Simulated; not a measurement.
# hypothetical GdRu2N2: which magnetic order is lowest, part 2 of 2

Wanted: the moments of hypothetical GdRu2N2 and the energy of each order that was tried.

Plane-wave spin-polarised DFT; first run at PBE with U = 3.6 eV on Gd f and U = 1.2 eV on Ru d; each input names its own settings.

So far, largest site moment (μB): step 4 (run 1 (ferro +++)) 7.15.

**5. Start 2: antiferro q=(0,0,1/2) +−+−+−**

Level of this step: PBE with U = 3.6 eV on Gd f and U = 1.2 eV on Ru d; plane-wave spin-polarised DFT, collinear, default PAW files, self-consistent single point.

Wavevectors q are in fractions of the reciprocal vectors of the first cell as typed.

Now an order with opposed moments, at the same cutoff and smearing.

To compare like with like, the orbital state of the lowest run so far is carried over.

This order needs a doubled cell of 10 atoms.

input.yaml reads:

```yaml
crystal:
  lattice:
    - [-1.84960771, 1.84960771, 5.02634835]
    - [1.84960771, -1.84960771, 5.02634835]
    - [3.69921542, 3.69921542, -10.0526967]
  atoms:
    - { symbol: Gd, position: [0.0, 0.0, 0.0], spin: 7.0 }
    - { symbol: Gd, position: [0.0, 0.0, 0.5], spin: -7.0 }
    - { symbol: "N", position: [0.64835567, 0.64835567, 0.0] }
    - { symbol: "N", position: [0.64835567, 0.64835567, 0.5] }
    - { symbol: "N", position: [0.35164433, 0.35164433, 0.0] }
    - { symbol: "N", position: [0.35164433, 0.35164433, 0.5] }
    - { symbol: Ru, position: [0.25, 0.75, 0.25], spin: 2.0 }
    - { symbol: Ru, position: [0.25, 0.75, 0.75], spin: -2.0 }
    - { symbol: Ru, position: [0.75, 0.25, 0.25], spin: 2.0 }
    - { symbol: Ru, position: [0.75, 0.25, 0.75], spin: -2.0 }
magnetization:
  spin_polarized: true
kpoints:
  mp_grid: { grid: [10, 10, 5] }
hamiltonian:
  xc: pbe
  hubbard:
    occupation_matrices:
      a0_more:
        matrix:
          - [0.998, 0.0, 0.0, 0.0, 0.0, 0.0, 0.0]
          - [0.0, 0.998, 0.0, 0.0, 0.0, 0.0, 0.0]
          - [0.0, 0.0, 0.998, 0.0, 0.0, 0.0, 0.0]
          - [0.0, 0.0, 0.0, 0.998, 0.0, 0.0, 0.0]
          - [0.0, 0.0, 0.0, 0.0, 0.998, 0.0, 0.0]
          - [0.0, 0.0, 0.0, 0.0, 0.0, 0.998, 0.0]
          - [0.0, 0.0, 0.0, 0.0, 0.0, 0.0, 0.998]
      a0_less:
        matrix:
          - [0.0053, 0.0, 0.0, 0.0, 0.0, 0.0, 0.0]
          - [0.0, 0.0156, 0.0, 0.0, 0.0, 0.0034, 0.0]
          - [0.0, 0.0, 0.0156, 0.0, 0.0, 0.0, -0.0034]
          - [0.0, 0.0, 0.0, 0.0118, 0.0, 0.0, 0.0]
          - [0.0, 0.0, 0.0, 0.0, 0.0051, 0.0, 0.0]
          - [0.0, 0.0034, 0.0, 0.0, 0.0, 0.0041, 0.0]
          - [0.0, 0.0, -0.0034, 0.0, 0.0, 0.0, 0.0041]
      a3_more:
        matrix:
          - [0.7744, 0.0, 0.0, 0.0, 0.0]
          - [0.0, 0.7225, 0.0, 0.0, 0.0]
          - [0.0, 0.0, 0.7225, 0.0, 0.0]
          - [0.0, 0.0, 0.0, 0.6889, 0.0]
          - [0.0, 0.0, 0.0, 0.0, 0.6703]
      a3_less:
        matrix:
          - [0.7924, 0.0, 0.0, 0.0, 0.0]
          - [0.0, 0.7216, 0.0, 0.0, 0.0]
          - [0.0, 0.0, 0.7216, 0.0, 0.0]
          - [0.0, 0.0, 0.0, 0.6611, 0.0]
          - [0.0, 0.0, 0.0, 0.0, 0.6713]
      a4_more:
        matrix:
          - [0.7744, 0.0, 0.0, 0.0, 0.0]
          - [0.0, 0.7225, 0.0, 0.0, 0.0]
          - [0.0, 0.0, 0.7225, 0.0, 0.0]
          - [0.0, 0.0, 0.0, 0.6889, 0.0]
          - [0.0, 0.0, 0.0, 0.0, 0.6703]
      a4_less:
        matrix:
          - [0.7924, 0.0, 0.0, 0.0, 0.0]
          - [0.0, 0.7216, 0.0, 0.0, 0.0]
          - [0.0, 0.0, 0.7216, 0.0, 0.0]
          - [0.0, 0.0, 0.0, 0.6611, 0.0]
          - [0.0, 0.0, 0.0, 0.0, 0.6713]
    sites:
      - { site: 0, l: f, u_eff: 3.6, starting_ns: [{ spin: up, occupation_matrix: a0_more }, { spin: down, occupation_matrix: a0_less }] }
      - { site: 1, l: f, u_eff: 3.6, starting_ns: [{ spin: up, occupation_matrix: a0_less }, { spin: down, occupation_matrix: a0_more }] }
      - { site: 6, l: d, u_eff: 1.2, starting_ns: [{ spin: up, occupation_matrix: a3_more }, { spin: down, occupation_matrix: a3_less }] }
      - { site: 7, l: d, u_eff: 1.2, starting_ns: [{ spin: up, occupation_matrix: a3_less }, { spin: down, occupation_matrix: a3_more }] }
      - { site: 8, l: d, u_eff: 1.2, starting_ns: [{ spin: up, occupation_matrix: a4_more }, { spin: down, occupation_matrix: a4_less }] }
      - { site: 9, l: d, u_eff: 1.2, starting_ns: [{ spin: up, occupation_matrix: a4_less }, { spin: down, occupation_matrix: a4_more }] }
scf:
  occupations: { method: fermi_dirac, width: 0.1 }
  lower_state_search: "off"
checkpoint:
  write: ground.run
  compress: false
  write_wavefunctions: false
  write_every: 100000
```

The run is started by

```
$ dft run input.yaml --threads 2 --pin off --max-ram 5120MiB --backend cpu --events-out ev --progress --plain --runs-dir out
```

Numbers of over 12 decimals in the logs are rounded to 6 here.

The log of the run:

```text
[...]
Crystal: 10 atoms, lattice volume = 137.563 Å³
Basis set: ecut = 420 eV, 2689 PW (Γ), FFT grids on a1+a2+a3, a2, −a1+a2
Bands: 86, of which v1, the nominal top of the filled ones, is band 60 counted from 1 (59 counted from 0)
Symmetry: 4 space group operations
[...]
k-points: 93 of 500 (time reversal used)
[...]
Starting moments: Σ|m| = 22 μB on 6 of 10 sites
Starting magnetic order: antiferromagnet; a translation exchanges its spin sublattices: spin-degenerate at every k-point
[...]
SCF iter   1: F=—  HF=-43757.436200 eV  |F-HF|=—  |Δ(HF+E_count)|=         —  Δρ=5.27e-1 (↑5.27e-1 ↓5.27e-1)  dr2=1.43e3  dr2_m=1.46e2  M=0.000 μB ∫|m|=3.450 μB  β_m=0.30  ethr=3.10e-3  ⟨swp⟩=5.0  Hψ=25353  notcnv=0  defer=422
[...]
SCF iter  19: F=-43709.230283 eV  HF=-43709.230283 eV  |F-HF|=3.22e-9  |Δ(HF+E_count)|=   6.27e-8  Δρ=2.25e-6 (↑2.25e-6 ↓2.25e-6)  dr2=1.67e-8  dr2_m=2.22e-9  M=0.000 μB ∫|m|=14.424 μB  ethr=8.33e-11  ⟨swp⟩=11.5  Hψ=30331  notcnv=0
SCF 1 converged in 19 iterations: F = -43709.230283 eV  dr2 = 1.67e-8
[...]
SCF converged after 19 iterations
Magnetization: 0.0000 μB (60.0000 up, 60.0000 down)
Absolute magnetization: 14.4290 μB (∫|ρ↑−ρ↓|, with the PAW one-centre terms)
[...]
Per-site moments (μB) at R_I (Å): [(7.044565, 1.242049), (-7.044565, 1.242049), (-0.00348462, 0.871647), (0.00348462, 0.871647), (-0.00348462, 0.871647), (0.00348462, 0.871647), (3.076071276224483e-5, 0.871647), (-3.076071276212181e-5, 0.871647), (3.076071276201622e-5, 0.871647), (-3.076071276211392e-5, 0.871647)]
Free energy (F): -43709.230283 eV
[...]
Internal energy: -43709.037236 eV  (E = F + TS)
E sigma→0 (E₀):  -43709.133759 eV
Entropy (-TS):   -0.193047 eV (-19.305 meV/atom)
Fermi energy:    18.003594 eV
[...]
--- Specified on-site occupations, and those of the state reported ---
  electrons in the specified blocks: 42.6816 specified, 42.7210 found
  site 8 (l=d) ↓: largest change of an orbital's occupation 0.0164; electrons 3.5680 specified, 3.5735 found; spectral distance 0.0150
[...]
site 7 (l=d) ↑: largest change of an orbital's occupation 0.0164; electrons 3.5680 specified, 3.5735 found; spectral distance 0.0150
[...]
and 4 further, of a largest change up to 0.0026
Occupation matrices written to <dir>
```

Wall time 2.6 min (2 threads of Arm Neoverse V2, shared host); peak memory 1.7 GiB.

Site moment by atom:

| atom | site moment (μB) |
| --- | --- |
| Gd1 | 7.04 |
| Gd2 | -7.04 |
| N3 | 0.00 |
| N4 | 0.00 |
| N5 | 0.00 |
| N6 | 0.00 |
| Ru7 | 0.00 |
| Ru8 | 0.00 |
| Ru9 | 0.00 |
| Ru10 | 0.00 |

The run ends antiferromagnetic, with moments up to 7.04 μB; some typed moments fell under 0.15 μB, 5.20 meV an atom above the first run in free energy.

**6. Run 3 (antiferro q=(0,1/2,0) +−+−+−)**

The density is converged from the given moments; the state reached depends on that start.

To compare like with like, the orbital state of the lowest run so far is carried over.

This order needs a doubled cell of 10 atoms.

This run holds the same structure in another cell (b 5.666 → 11.332 Å, c 11.332 → 5.666 Å).

input.yaml: that of step 5 with these lines changed.

```diff
@@ -3,15 +3,15 @@
     - [-1.84960771, 1.84960771, 5.02634835]
-    - [1.84960771, -1.84960771, 5.02634835]
-    - [3.69921542, 3.69921542, -10.0526967]
+    - [3.69921542, -3.69921542, 10.0526967]
+    - [1.84960771, 1.84960771, -5.02634835]
   atoms:
     - { symbol: Gd, position: [0.0, 0.0, 0.0], spin: 7.0 }
-    - { symbol: Gd, position: [0.0, 0.0, 0.5], spin: -7.0 }
-    - { symbol: "N", position: [0.64835567, 0.64835567, 0.0] }
-    - { symbol: "N", position: [0.64835567, 0.64835567, 0.5] }
-    - { symbol: "N", position: [0.35164433, 0.35164433, 0.0] }
-    - { symbol: "N", position: [0.35164433, 0.35164433, 0.5] }
-    - { symbol: Ru, position: [0.25, 0.75, 0.25], spin: 2.0 }
-    - { symbol: Ru, position: [0.25, 0.75, 0.75], spin: -2.0 }
-    - { symbol: Ru, position: [0.75, 0.25, 0.25], spin: 2.0 }
-    - { symbol: Ru, position: [0.75, 0.25, 0.75], spin: -2.0 }
+    - { symbol: Gd, position: [0.0, 0.5, 0.0], spin: -7.0 }
+    - { symbol: "N", position: [0.64835567, 0.324177835, 0.0] }
+    - { symbol: "N", position: [0.64835567, 0.824177835, 0.0] }
+    - { symbol: "N", position: [0.35164433, 0.175822165, 0.0] }
+    - { symbol: "N", position: [0.35164433, 0.675822165, 0.0] }
+    - { symbol: Ru, position: [0.25, 0.375, 0.5], spin: 2.0 }
+    - { symbol: Ru, position: [0.25, 0.875, 0.5], spin: -2.0 }
+    - { symbol: Ru, position: [0.75, 0.125, 0.5], spin: 2.0 }
+    - { symbol: Ru, position: [0.75, 0.625, 0.5], spin: -2.0 }
 magnetization:
@@ -19,3 +19,3 @@
 kpoints:
-  mp_grid: { grid: [10, 10, 5] }
+  mp_grid: { grid: [10, 5, 10] }
 hamiltonian:
```

The log of the run:

```text
[...]
Crystal: 10 atoms, lattice volume = 137.563 Å³
Basis set: ecut = 420 eV, 2681 PW (Γ), FFT grids on a1+a3, a2+2a3, a3
Bands: 86, of which v1, the nominal top of the filled ones, is band 60 counted from 1 (59 counted from 0)
Symmetry: 2 space group operations
[...]
k-points: 141 of 500 (time reversal used)
[...]
Free energy (F): -43709.253948 eV
[...]
Internal energy: -43709.073490 eV  (E = F + TS)
E sigma→0 (E₀):  -43709.163719 eV
Entropy (-TS):   -0.180458 eV (-18.046 meV/atom)
Fermi energy:    17.996619 eV
[...]
--- Specified on-site occupations, and those of the state reported ---
  electrons in the specified blocks: 42.6816 specified, 42.7169 found
[...]
and 4 further, of a largest change up to 0.0028
Occupation matrices written to <dir>
[key lines of the parts left out:]
SCF converged after 20 iterations
Magnetization: 0.0000 μB (60.0000 up, 60.0000 down)
```

Wall time 3.5 min (2 threads); peak memory 2.3 GiB.

Site moment by atom:

```csv
atom,site moment (μB)
Gd1,7.08
Gd2,-7.08
N3,0.00
N4,0.00
N5,0.00
N6,0.00
Ru7,0.03
Ru8,-0.03
Ru9,-0.03
Ru10,0.03
```

The run ends antiferromagnetic, with moments up to 7.08 μB; some typed moments fell under 0.15 μB, 2.84 meV an atom above the first run in free energy.

**7. Order 4, typed as antiferro q=(0,1/2,0) +−+−−+**

The density is converged from the given moments; the state reached depends on that start.

The shells start from the occupation matrices of the lowest run so far, in the hope that the orders share one orbital state.

The cell is doubled to 10 atoms to hold this order.

input.yaml: that of step 6 with these lines changed.

```diff
@@ -14,4 +14,4 @@
     - { symbol: Ru, position: [0.25, 0.875, 0.5], spin: -2.0 }
-    - { symbol: Ru, position: [0.75, 0.125, 0.5], spin: 2.0 }
-    - { symbol: Ru, position: [0.75, 0.625, 0.5], spin: -2.0 }
+    - { symbol: Ru, position: [0.75, 0.125, 0.5], spin: -2.0 }
+    - { symbol: Ru, position: [0.75, 0.625, 0.5], spin: 2.0 }
 magnetization:
@@ -75,4 +75,4 @@
       - { site: 7, l: d, u_eff: 1.2, starting_ns: [{ spin: up, occupation_matrix: a3_less }, { spin: down, occupation_matrix: a3_more }] }
-      - { site: 8, l: d, u_eff: 1.2, starting_ns: [{ spin: up, occupation_matrix: a4_more }, { spin: down, occupation_matrix: a4_less }] }
-      - { site: 9, l: d, u_eff: 1.2, starting_ns: [{ spin: up, occupation_matrix: a4_less }, { spin: down, occupation_matrix: a4_more }] }
+      - { site: 8, l: d, u_eff: 1.2, starting_ns: [{ spin: up, occupation_matrix: a4_less }, { spin: down, occupation_matrix: a4_more }] }
+      - { site: 9, l: d, u_eff: 1.2, starting_ns: [{ spin: up, occupation_matrix: a4_more }, { spin: down, occupation_matrix: a4_less }] }
 scf:
```

The log of the run:

```text
[...]
Crystal: 10 atoms, lattice volume = 137.563 Å³
Basis set: ecut = 420 eV, 2681 PW (Γ), FFT grids on a1+a3, a2+2a3, a3
Bands: 86, of which v1, the nominal top of the filled ones, is band 60 counted from 1 (59 counted from 0)
Symmetry: 4 space group operations
[...]
k-points: 141 of 500
[...]
Starting moments: Σ|m| = 22 μB on 6 of 10 sites
[...]
Free energy (F): -43709.253948 eV
[...]
Internal energy: -43709.073489 eV  (E = F + TS)
E sigma→0 (E₀):  -43709.163719 eV
Entropy (-TS):   -0.180458 eV (-18.046 meV/atom)
Fermi energy:    17.996619 eV
[...]
--- Specified on-site occupations, and those of the state reported ---
  electrons in the specified blocks: 42.6816 specified, 42.7169 found
[...]
and 4 further, of a largest change up to 0.0028
Occupation matrices written to <dir>
[key lines of the parts left out:]
SCF converged after 19 iterations
Magnetization: 0.0000 μB (60.0000 up, 60.0000 down)
```

Run time: 2.1 min. Hardware: 2 threads; peak memory 2.4 GiB.

The run ends antiferromagnetic, with moments up to 7.08 μB; some typed moments fell under 0.15 μB, 2.84 meV an atom above the first run in free energy.

**8. The states side by side**

Lowest of the starts tried; no proof of the ground state; magnetic atoms are those with over 0.25 μB in the lowest state with moments; «order kept» is no where a typed moment turned over or fell under 0.15 μB. Ranking, by row:

```csv
typed order,final state,order kept,energy over the lowest (meV an atom),energy (meV a magnetic atom),largest moment (μB),net moment (μB a cell),atoms
ferro +++,ferromagnetic,no,0,0,7.146,7.45,5
"antiferro q=(0,1/2,0) +-+--+",antiferromagnetic,no,2.836,14.18,7.085,0,10
"antiferro q=(0,1/2,0) +-+-+-",antiferromagnetic,no,2.836,14.18,7.085,0,10
"antiferro q=(0,0,1/2) +-+-+-",antiferromagnetic,no,5.202,26.01,7.045,0,10
```

**9. Outcome**

```json
{"lowest state found": "ferromagnetic (typed ferro +++)", "largest site moment in that state": "7.15 μB", "net moment a cell in that state": "7.45 μB", "next state": "antiferromagnetic, 14.2 meV a magnetic atom higher"}
```

Of the runs that finished, the ferromagnetic state from the start «ferro +++» lies lowest, with moments up to 7.15 μB, 14 meV a magnetic atom below the next, an antiferromagnetic state. Over both relaxations the volume changed by -16.6 %. The shortest Ru–Ru distance went from 2.79 to 2.62 Å.

**Limits.** Only free energies at a smearing of 0.1 eV are compared; with states at the Fermi level the differences shift at zero width. Only the starts of this study were tried, which is no proof of the ground state: further patterns and wavevectors are not in the ranking. The 4f shell is half filled, so it carries no orbital moment to first order.

[Logs and program files are shortened in this print: banners, set-up blocks, solver, clock and traceback lines can be left out without a mark of their own.]

[Logs are printed without paths, hosts, clocks, repeated set-up lines and the standing remarks that a program may print on its own settings, such as how far it seeks lower states.]

[Hosts, paths, dates, database ids (printed as entryN), source tags and the programs' standing remarks are cut or masked in the printed files.]

[Where a cell is said to come from a database of computed structures, the database is the Materials Project.]
